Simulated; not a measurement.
# The self-interstitial I_i (8-fold void) in NaI (Fm-3m) at charge 0, part 2 of 2

Wanted: the geometry of I_i (8-fold void) at charge 0 in NaI (Fm-3m), and the states that it brings. We take a cell of 54 host atoms with 1 I put in.

Plane-wave PAW DFT, PBEsol; relaxation and single points of a defect supercell.

So far: Set-up; Relaxation, PBEsol.

**2. Relaxation, PBEsol (continued)**

Level of this step: plane-wave PAW DFT, PBEsol; relaxation of all atoms of a defect supercell; PAW set soft_1.

Relaxation path:

```
step  energy less that of the first step (eV)  largest force component (eV/Å)
   1                                   0.0000                          2.8154
   2                                  -2.6333                          1.5220
   3                                  -3.9936                          0.8367
   4                                  -4.6370                          0.4463
   5                                  -4.9527                          0.2468
   6                                  -5.0842                          0.2109
   7                                  -5.1736                          0.0943
   8                                  -5.2102                          0.0504
   9                                  -5.2437                          0.0538
  10                                  -5.2694                          0.0671
  11                                  -5.2906                          0.0992
  12                                  -5.3134                          0.0228
  13                                  -5.3112                          0.1152
  14                                  -5.3174                          0.0088
  15                                  -5.3184                          0.0300
  16                                  -5.3191                          0.0215
  17                                  -5.3217                          0.0087
  18                                  -5.3243                          0.0354
  19                                  -5.3263                          0.0300
  20                                  -5.3279                          0.0083
  21                                  -5.3279                          0.0084
  22                                  -5.3288                          0.0136
```

Relaxation step 13 was tried and not accepted.

The atoms that moved most (Å, from the sites as typed, ahead of the random displacement, the mean shift of all atoms taken out):

```
atom      dx      dy      dz  length
 I24   1.516  -1.519   0.097   2.148
 I55   0.847  -0.844  -1.603   2.000
 I12   0.600  -0.599   0.011   0.848
Na29  -0.483  -0.377   0.019   0.613
Na25   0.374   0.480   0.032   0.610
Na37  -0.013   0.391   0.031   0.393
Na41  -0.391   0.015   0.028   0.392
Na13   0.253   0.106   0.031   0.277
```

The largest force component ends at 0.0136 eV/Å, within the tolerance of 0.02 eV/Å. The energy fell by 5.33 eV, counted from the randomly displaced start.

Neighbours of I55 at the end:

```
atom  distance (Å)
Na37         2.931
Na41         2.934
Na19         3.183
 I24         3.215
Na47         3.218
 I54         3.561
 I32         4.128
 I36         4.134
 I40         4.168
 I42         4.168
```

Among the atoms that came to bonding distance: I24–I12 3.23 Å (from 4.53).

**3. Single point**

The relaxed structure is kept and the sampling changed to a 2×2×2 shifted mesh. This run also reports how far each state near the gap is spread, and the spin density at the nuclei.

The sampling is now a 2×2×2 shifted mesh.

Input file q0_M1.point/input.yaml:

```yaml
crystal:
  checkpoint: "../q0_M1.relax.run"
  host: checkpoint
basis:
  ecutwfc: 420
  xc_grid: 2
hamiltonian:
  xc: pbesol
  pseudopotentials: { kind: paw, paw: { folder: soft_1 }, xc_functional: pbe }
kpoints:
  mp_grid: { grid: [2, 2, 2], shift: [0.5, 0.5, 0.5] }
magnetization:
  spin_polarized: true
  initial_magnetization: 1
  spin_locking: { lock_magnetization: hard }
scf:
  occupations: { method: fermi_dirac, width: 0.01 }
  max_iter: 80
output:
  forces: true
  eigenvalues: true
  charged_corrections:
    epsilon: 3.48
    static_epsilon: 7.34
    defect_position: [0.75, 0.083333, 0.75]
  eigenstates: { localisation: true }
  populations: true
  efg: {}
checkpoint:
  read: "../q0_M1.relax.run"
  write: "../q0_M1.point.run"
  compress: false
  write_wavefunctions: false
  write_every: 100000
```

Command:

```sh
$ dft run input.yaml --threads 4 --pin off --max-ram 15073MiB --backend cpu --events-out ev --progress --plain --runs-dir out
```

Numbers of over 12 decimals in the logs are rounded to 6 here.

Output:

```text
[...]
crystal.checkpoint: the structure is that of <dir>, a `relax` run, at its step 22: its result, under pbesol at a charge of 0 e; 55 atoms read, 0 with a starting moment; crystal.structure_sha256 for this input is
I: output.efg is read without spin–orbit coupling, which moves field gradients at and beside such atoms by some per cent and up to a factor of two; PAW files take it under magnetization.noncollinear and magnetization.spin_orbit
[...]
Crystal: 55 atoms, lattice volume = 1771.634 Å³
Basis set: ecut = 420 eV, 34621 PW (Γ), exchange–correlation on 192×192×192 points (8 copies of the dense FFT grid, shifted against one another)
Bands: 432, of which v1, the nominal top of the filled ones, is band 360 counted from 1 (359 counted from 0)
Symmetry: 1 space group operations
[...]
k-points: 4 of 8 (time reversal used)
[...]
Stability of the state it starts from, as read at its close in the collinear treatment: not read negative (Ritz values of 1 − χ₀K, real part plus size of imaginary part, from 1.0 to 1.2, by its mixing steps under no symmetry); [...]
Starting moments: Σ|m| = 1 μB on 55 of 55 sites; this step starts from the density that it was given
[...]
iter 1 solved again at ethr=5.08e-6 eV; its pass at ethr=3.10e-3 eV (dr2=3.65e-2 eV) is discarded
[...]
SCF iter   9: F=-248021.357275 eV  HF=-248021.357275 eV  |F-HF|=5.82e-11  |Δ(HF+E_count)|=  1.16e-10  Δρ=3.47e-8 (↑2.90e-8 ↓3.47e-8)  dr2=1.28e-10  dr2_m=2.47e-12  M=1.000 μB ∫|m|=1.096 μB  ethr=1.00e-12  ⟨swp⟩=1.0  Hψ=7029  notcnv=0
SCF 1 converged in 9 iterations: F = -248021.357275 eV  dr2 = 1.28e-10
[...]
SCF converged after 9 iterations
[...]
an eigenvalue changed by more than its tolerance at an iteration that met the thresholds in force, so the SCF went on 2 times: the last check was not made
the last check of whether an eigenvalue changes by more than its tolerance under the output density was not made (no_room)
Magnetization: 1.0000 μB (360.0000 up, 359.0000 down)
Absolute magnetization: 1.0616 μB (∫|ρ↑−ρ↓|, with the PAW one-centre terms)
[...]
Per-site moments (μB) at R_I (Å): [(-4.5388836546163165e-5, 1.294247), (-0.000352286, 1.296871), (-4.6530542092225746e-5, 1.296871), [... 52 left out ...]
Free energy (F): -248021.357275 eV
[...]
Internal energy: -248021.357275 eV  (E = F + TS)
E sigma→0 (E₀):  -248021.357275 eV
Fermi energy:    5.322300 (↑ 6.463583, ↓ 4.740131) eV
[...]
--- Forces (eV/Å), atoms counted from 1 ---
  atom   1  Na    -0.00059902    -0.00215062    -0.00580554
  atom   2  I     -0.00317975    -0.00537905    -0.00251209
  [... 2 atoms left out ...]
  atom   5  Na    -0.00147973    -0.00083367    -0.02815396
  [... 13 atoms left out ...]
  atom  19  Na    -0.00695847     0.00789527    -0.01143786
  [... 4 atoms left out ...]
  atom  24  I     -0.00281278     0.00767531    -0.01482503
  [... 12 atoms left out ...]
  atom  37  Na    -0.01857099    -0.00294035    -0.00042608
  [... 2 atoms left out ...]
  atom  40  I     -0.00300467     0.00019428     0.00508676
  atom  41  Na     0.00748453     0.01895316     0.00110499
  atom  42  I      0.00712246    -0.00208253     0.00412006
  [... 4 atoms left out ...]
  atom  47  Na    -0.00908594     0.00825088     0.01012726
  [... 6 atoms left out ...]
  atom  54  I      0.00809757    -0.00770773     0.00428769
  atom  55  I      0.25005564    -0.25663930     0.00553054
  max |Σ_I F_I| component: 3.04e-6 eV/Å
--- PAW observables at the nuclei: V_zz in 10²¹ V/m², potentials from the cell's mean, atoms counted from 1 ---
  [... 8 lines on atoms farther from the defect left out ...]
  atom   5  Na V_zz =    -0.020831   η = 0.5022   by run symmetry: allowed
            electrostatic potential = -976.630076 V   contact ρ = 5895.061213 e/Å³   contact ρ_s (e/Å³): all electrons -0.001137, valence -0.001094
  [... 26 lines on atoms farther from the defect left out ...]
  atom  19  Na V_zz =    -0.158856   η = 0.6385   by run symmetry: allowed
[...]
atom  24  I  V_zz =   +46.368197   η = 0.2833   by run symmetry: allowed
[...]
atom  37  Na V_zz =    -0.610124   η = 0.1514   by run symmetry: allowed
[...]
atom  40  I  V_zz =    -2.888061   η = 0.4086   by run symmetry: allowed
[...]
atom  41  Na V_zz =    -0.605634   η = 0.1484   by run symmetry: allowed
[...]
atom  42  I  V_zz =    -2.904670   η = 0.4150   by run symmetry: allowed
[...]
atom  47  Na V_zz =    -0.128563   η = 0.7020   by run symmetry: allowed
[...]
atom  54  I  V_zz =    -7.912787   η = 0.6762   by run symmetry: allowed
[...]
atom  55  I  V_zz =   +19.375155   η = 0.0381   by run symmetry: allowed
[...]
--- Band table (eV; the first three rows and the last of 8) ---
[...]
[... further k-points left out ...]
--- Löwdin populations: 55 sites ---
  site symbol       q [e]    m [muB]
     0     Na      8.3918    -0.0000
     1      I     17.5665    -0.0002
  [... 2 atoms left out ...]
     4     Na      8.3869    -0.0002
  [... 13 atoms left out ...]
    18     Na      8.3798    -0.0009
  [... 4 atoms left out ...]
    23      I     17.3055     0.4105
  [... 12 atoms left out ...]
    36     Na      8.3942     0.0006
  [... 2 atoms left out ...]
    39      I     17.5682     0.0004
    40     Na      8.3941     0.0006
    41      I     17.5682     0.0004
  [... 4 atoms left out ...]
    46     Na      8.3782    -0.0010
  [... 6 atoms left out ...]
    53      I     17.5284     0.0867
    54      I     17.4096     0.2538
  spilling = 0.001739 (of n_electrons = 719.000000)
```

Wall time 11 min (4 threads of Arm Neoverse V2, shared host); peak memory 13 GiB.

Under PBEsol at a 2×2×2 shifted mesh the largest force component on this structure is 0.26 eV/Å, so it isn't at rest in these settings.

States next to the filling edge at the first k-point, on the run's own zero (eigenstates.tsv). The participation number counts the atoms that a state is spread over, of 55; bands count from 0.

```
spin  band  energy (eV)  occupation  participation  largest share on  share
down   353        3.372        1.00           27.7               I55   0.08
down   354        3.413        1.00           15.2               I24   0.19
down   355        3.428        1.00           23.3               I44   0.08
down   356        3.477        1.00           18.2               I12   0.10
down   357        3.562        1.00           17.8               I28   0.09
down   358        3.786        1.00            5.0               I24   0.41
down   359        5.861        0.00            4.3               I24   0.31
down   360        7.404        0.00           52.0              Na27   0.03
down   361        8.330        0.00           44.6              Na27   0.05
down   362        8.400        0.00           45.0              Na27   0.06
down   363        8.468        0.00           39.8              Na15   0.05
  up   354        3.382        1.00           26.6               I28   0.07
  up   355        3.409        1.00           21.9               I32   0.08
  up   356        3.457        1.00           20.8               I18   0.09
  up   357        3.539        1.00           19.2               I32   0.09
  up   358        3.711        1.00            5.6               I24   0.38
  up   359        5.519        1.00            4.4               I24   0.28
  up   360        7.401        0.00           52.0              Na27   0.03
  up   361        8.328        0.00           44.6              Na27   0.05
  up   362        8.398        0.00           45.1              Na27   0.06
  up   363        8.458        0.00           39.9              Na15   0.05
  up   364        8.512        0.00           37.1               Na5   0.06
```

Löwdin populations of the atoms near the centre, and their excess over far atoms of the same element, which can also hold differences between inequivalent host sites (the log counts sites from 0):

```
atom  distance from the centre (Å)  electrons  excess
 I55                          1.99     17.410  -0.145
Na47                          2.67      8.378  -0.010
 I42                          2.81     17.568   0.013
 I40                          2.83     17.568   0.013
 I54                          2.83     17.528  -0.026
 Na5                          2.86      8.387  -0.002
Na37                          2.98      8.394   0.006
Na41                          2.99      8.394   0.006
```

The largest moments in the atoms' spheres: I24 0.28, I55 0.19, I12 0.18, I54 0.08, Na13 0.00, Na17 0.00 μB.

Contact couplings A = (2/3) μ0 ge μB gN μN ρs / (2S h), for each element's most abundant magnetic isotope:

```
atom  isotope  distance from the centre (Å)  contact spin density (e/Å³)  A (MHz)
 I12     127I                          6.15                         1.91    254.7
 I55     127I                          1.99                         1.86    247.9
 I54     127I                          2.83                         1.60    213.5
 I24     127I                          4.65                       0.0502      6.7
 I28     127I                          5.32                      -0.0320     -4.3
 I30     127I                          5.32                      -0.0308     -4.1
  I2     127I                          6.92                      -0.0295     -3.9
  I6     127I                          6.93                      -0.0286     -3.8
Na25     23Na                          5.51                      -0.0131     -2.3
Na29     23Na                          5.53                      -0.0131     -2.3
```

From the caveats of place-levels on the PBEsol run of this state at a 2×2×2 shifted mesh, each cut to its opening words:

- charge 0 (1 μB): its alignment at atomic sites does not stand: no potential alignment: what the cell's atoms and the host's sites leave over but for strayed atoms and the sites [...]
- charge 0 (1 μB): its moments are held at its close (magnetization.spin_locking), by a field of 0.197 eV a Bohr magneton, and its energy and levels are of the state that this [...]

**4. Results**

* charge: 0
* total moment: 1.00 μB, locked in the input
* energy gained in the first finished relaxation of this state as set up: 5.33 eV, from the start as set up
* largest displacement from the places given at the start: 2.15 Å
* neighbours of I55: Na 2.93, Na 2.93, Na 3.18, I 3.22, Na 3.22, I 3.56 Å
* states at the filling edge: highest filled above lowest empty
* largest moment in an atom's sphere: 0.28 μB on I24

In words: At charge 0 the cell relaxes by 5.33 eV from its start (a figure that depends in part on that start) in its first finished relaxation; after the last one (PBEsol) atoms stand up to 2.15 Å from the places given at the start. place-levels (PBEsol) holds charge 0 at 1 μB, and puts (+1/0) at 1.56 eV and (0/−1) at 1.92 eV above the valence top, with a gap of 3.59 eV. The energy fell by 5.329 eV from the randomly displaced start; against the sites as typed, I24 ends farthest off, by 2.15 Å, once the mean shift is taken out. I55 ends 1.99 Å from where it was put, so the defect's name tells the start alone. Under PBEsol at a 2×2×2 shifted mesh, the highest filled level lies above the lowest empty one, over k-points or spin channels, under a smearing of 0.01 eV. What this leaves open: PBEsol makes the gap too small and tends to spread out bound carriers; spin–orbit coupling, which can matter with heavy atoms, is left out; force components of up to 0.26 eV/Å remain in a run at the final settings.

[Logs are printed without paths, hosts, clocks, repeated set-up lines and the standing remarks that a program may print on its own settings, such as how far it seeks lower states.]

[Hosts, paths, dates, database ids (printed as entryN), source tags and the programs' standing remarks are cut or masked in the printed files.]

[A defect's name tells the site on which it was built; relaxed atoms can leave that site.]

[For some hosts the program warned that the k-mesh of the response run may be too coarse for force constants and the static dielectric constant; such warnings are not shown here.]
